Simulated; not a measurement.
# WS2 (Tungstenite): G0W0 against the exchange fraction of its start, part 2 of 2

Wanted: the sensitivity of G0W0 for WS2 (Tungstenite) to the exact-exchange fraction.

G0W0 on a series of starts, plane waves, PAW. Known limits of the many-body steps: not at the basis limit; no spin-orbit coupling.

So far. Step 5 (Start PBE with 60 % screened exact exchange): Against the run with 6×6×2 mesh, 456 empty bands, screening to 150 eV on PBE with 40 % screened exact exchange, the gap moves by +0.16 eV, while the start moved by +0.41 eV.

The database entry behind the starting cell differs from later determinations by our own check (an axis about 1.4 % long against later determinations), so it need not match the best structure at ambient conditions.

### Step 6. Start PBE with 75 % screened exact exchange

This step: G0W0 on PBE, screened, (fraction 0.75, omega 0.2078 1/A), plane waves, PAW.

Contents of input.yaml:

```yaml
crystal:
  lattice:
    - [3.18, 0.0, 0.0]
    - [-1.59, 2.753960784, 0.0]
    - [0.0, 0.0, 12.5]
  atoms:
    - { symbol: W, position: [0.3333333333, 0.6666666667, 0.25] }
    - { symbol: W, position: [0.6666666667, 0.3333333333, 0.75] }
    - { symbol: S, position: [0.3333333333, 0.6666666667, 0.625] }
    - { symbol: S, position: [0.6666666667, 0.3333333333, 0.125] }
    - { symbol: S, position: [0.3333333333, 0.6666666667, 0.875] }
    - { symbol: S, position: [0.6666666667, 0.3333333333, 0.375] }
kpoints:
  mp_grid: { grid: [6, 6, 2] }
hamiltonian:
  xc:
    exchange: pbe
    correlation: pbe
    exx: { coeff: 0.75, omega: 0.2078 }
scf:
  occupations: { method: fixed }
gw:
  n_empty_bands: 456
  ecut_chi: 150.0
  qp_bands: [v2, c2]
  qp_kpoints: band_edges
  screening: { model: contour_deformation }
```

Run with:

```bash
> dft run input.yaml --threads 3 --pin off --max-ram 64512MiB --backend cuda --events-out ev --progress --plain --runs-dir out --devices 1 --max-vram 24GiB  # rebuilt from the run's record
```

Numbers of over 12 decimals in the logs are rounded to 6 here.

What it wrote:

```text
GPUs: using 1 of 1 available (devices: 1).
[...]
GPU FFT provider: cuFFT
GPU libraries: cuBLAS 13.8.2, cuFFT 12.4.0, cuSOLVER 12.3.4
Crystal: 6 atoms, lattice volume = 109.470 Å³
Basis set: ecut = 420 eV, 2129 PW (Γ)
Bands: 32, of which v1, the nominal top of the filled ones, is band 26 counted from 1 (25 counted from 0)
Symmetry: 24 space group operations
[...]
k-points: 14 of 72
[...]
1    27     14.6826   -13.2924    -4.0128   -16.7923  0.8143    14.1720    14.1698  root
     1    28     14.6826   -13.2924    -4.0128   -16.7923  0.8143    14.1720    14.1698  root
[...]
13    25      9.5608   -18.4574     0.2928   -18.5063  0.8200     9.9019     9.9025  root
    13    26      9.5608   -18.4574     0.2928   -18.5063  0.8200     9.9019     9.9025  root
    13    27     12.8095   -15.3505    -3.5385   -18.7451  0.8166    12.6657    12.6656  root
    13    28     12.8095   -15.3505    -3.5385   -18.7451  0.8166    12.6657    12.6656  root
[key lines of the parts left out:]
Free energy (F): -24395.929068 eV
Fermi energy:    10.163284 eV
```

Wall time 51 s (1 × NVIDIA H100 80GB HBM3 (shared by 3 runs) with 3 threads of AMD EPYC 7R13 (Zen 3), shared host); peak memory 2.3 GiB; 72 s of CPU time.

This step gave:

- bands summed: 482
- RPA ε∞ on this mesh (eigenvalues): 3.680, 7.947, 7.947
- plane waves in the screening matrix: 463
- G0W0 gap on the mesh: 2.062 eV
- k of the valence top: 0, 0, 0
- k of the conduction bottom: 0.1667, 0.1667, 0
- starting gap on the mesh: 2.646 eV
- least direct G0W0 gap on the computed points: 2.663 eV

Against the run with 6×6×2 mesh, 456 empty bands, screening to 150 eV on PBE with 60 % screened exact exchange, the gap moves by +0.12 eV, while the start moved by +0.32 eV.

### Step 7. Start PBE with 90 % screened exact exchange

This step: G0W0 on PBE, screened, (fraction 0.9, omega 0.2078 1/A), plane waves, PAW.

Edit input.yaml of step 6 so:

```diff
@@ -18,3 +18,3 @@
     correlation: pbe
-    exx: { coeff: 0.75, omega: 0.2078 }
+    exx: { coeff: 0.9, omega: 0.2078 }
 scf:
```

What it wrote:

```text
GPUs: using 1 of 1 available (devices: 1).
[...]
GPU FFT provider: cuFFT
GPU libraries: cuBLAS 13.8.2, cuFFT 12.4.0, cuSOLVER 12.3.4
Crystal: 6 atoms, lattice volume = 109.470 Å³
Basis set: ecut = 420 eV, 2129 PW (Γ)
Bands: 32, of which v1, the nominal top of the filled ones, is band 26 counted from 1 (25 counted from 0)
Symmetry: 24 space group operations
[...]
k-points: 14 of 72
[...]
1    27     14.9378   -13.2747    -3.9210   -16.5082  0.8217    14.2539    14.2502  root
     1    28     14.9378   -13.2747    -3.9210   -16.5082  0.8217    14.2539    14.2502  root
[...]
13    25      9.3658   -18.3561     0.2624   -18.5648  0.8294     9.8359     9.8369  root
    13    26      9.3658   -18.3561     0.2624   -18.5648  0.8294     9.8359     9.8369  root
    13    27     12.8735   -15.3019    -3.4627   -18.5565  0.8258    12.6656    12.6653  root
    13    28     12.8735   -15.3019    -3.4627   -18.5565  0.8258    12.6656    12.6653  root
[key lines of the parts left out:]
Free energy (F): -24398.866735 eV
Fermi energy:    9.900423 eV
```

Run time: 58 s. Hardware: 1 × NVIDIA H100 80GB HBM3 (shared by 3 runs) with 3 threads; peak memory 2.2 GiB.

Numbers from this step:

```yaml
bands_summed: 482
rpa_eps_infinity_on_this_mesh_eigenvalues: 3.495, 7.334, 7.334
plane_waves_in_the_screening_matrix: 463
g0w0_gap_on_the_mesh: 2.141 eV
k_of_the_valence_top: 0, 0, 0
k_of_the_conduction_bottom: 0.3333, 0.3333, 0
starting_gap_on_the_mesh: 2.973 eV
least_direct_g0w0_gap_on_the_computed_points: 2.729 eV
```

Against the run with 6×6×2 mesh, 456 empty bands, screening to 150 eV on PBE with 75 % screened exact exchange, the gap moves by +0.08 eV, while the start moved by +0.33 eV.

### Step 8. The series

All with 6×6×2 mesh, 456 empty bands, screening to 150 eV. The hybrids mix exact exchange into PBE, at short range alone; the row at zero is PBE. Times are wall times on 1 × NVIDIA H100 80GB HBM3 (shared by 3 runs) with 3 threads of AMD EPYC 7R13 (Zen 3), shared host, good to a factor of about two.

```
exact-exchange fraction  starting gap (eV)  G0W0 gap (eV)  shift (eV)  mean RPA ε∞  time
                      0               1.05           1.44       +0.40        11.13  19 s
                    0.1               1.25           1.53       +0.27        10.14  57 s
                    0.4               1.92           1.77       −0.15         8.04  75 s
                    0.6               2.33           1.94       −0.39         7.09  85 s
                   0.75               2.65           2.06       −0.58         6.52  51 s
                    0.9               2.97           2.14       −0.83         6.05  58 s
```

The parts of the quasiparticle energy at the two band edges (eV; QP = start + Σx + Σc − Vxc):

```
                                  run               edge  start      Σx     Σc     Vxc     Z     QP
                                  PBE        valence top  11.27  -19.44   0.41  -18.76  0.75  11.00
                                  PBE  conduction bottom  12.31  -12.93  -3.83  -16.89  0.76  12.44
PBE with 90 % screened exact exchange        valence top   9.90  -19.51   0.52  -19.62  0.83  10.52
PBE with 90 % screened exact exchange  conduction bottom  12.87  -15.30  -3.46  -18.55  0.83  12.67
```

For a hybrid start, Vxc holds its share of exact exchange.

### Step 9. Summary of results

| Property | Result |
| --- | --- |
| PBE | start 1.05 eV, G0W0 1.44 eV |
| PBE with 10 % screened exact exchange | start 1.25 eV, G0W0 1.53 eV |
| PBE with 40 % screened exact exchange | start 1.92 eV, G0W0 1.77 eV |
| PBE with 60 % screened exact exchange | start 2.33 eV, G0W0 1.94 eV |
| PBE with 75 % screened exact exchange | start 2.65 eV, G0W0 2.06 eV |
| PBE with 90 % screened exact exchange | start 2.97 eV, G0W0 2.14 eV |
| known limits | not at the basis limit; no spin-orbit coupling |

In words: From 0 to 0.9 the starting gap changes by +1.93 eV and the G0W0 gap by +0.70 eV, while the mean ε∞ goes from 11.13 to 6.05. The correction changes sign near 0.30, where start and G0W0 agree at about 1.69 eV. Bands and cutoff are finite, so the gap is not at the basis limit. The miss can reach some tenths of an eV and take either sign; the mesh is an error of its own. The many-body steps are scalar-relativistic: spin-orbit coupling is not in them.

[Paths, hosts, dates, memory and timing lines, banners, echoed tables and standing remarks are left out of the program output.]

[Logs are printed without paths, hosts, clocks, repeated set-up lines and the standing remarks that a program may print on its own settings, such as how far it seeks lower states.]

[Runs of the session that timed out or met a known fault of the program may be left out.]

[Cells called generated may have been cut or substituted from an entry of the Crystallography Open Database or the Materials Project.]

[Hosts, paths, dates, database ids (printed as entryN), source tags and the programs' standing remarks are cut or masked in the printed files.]
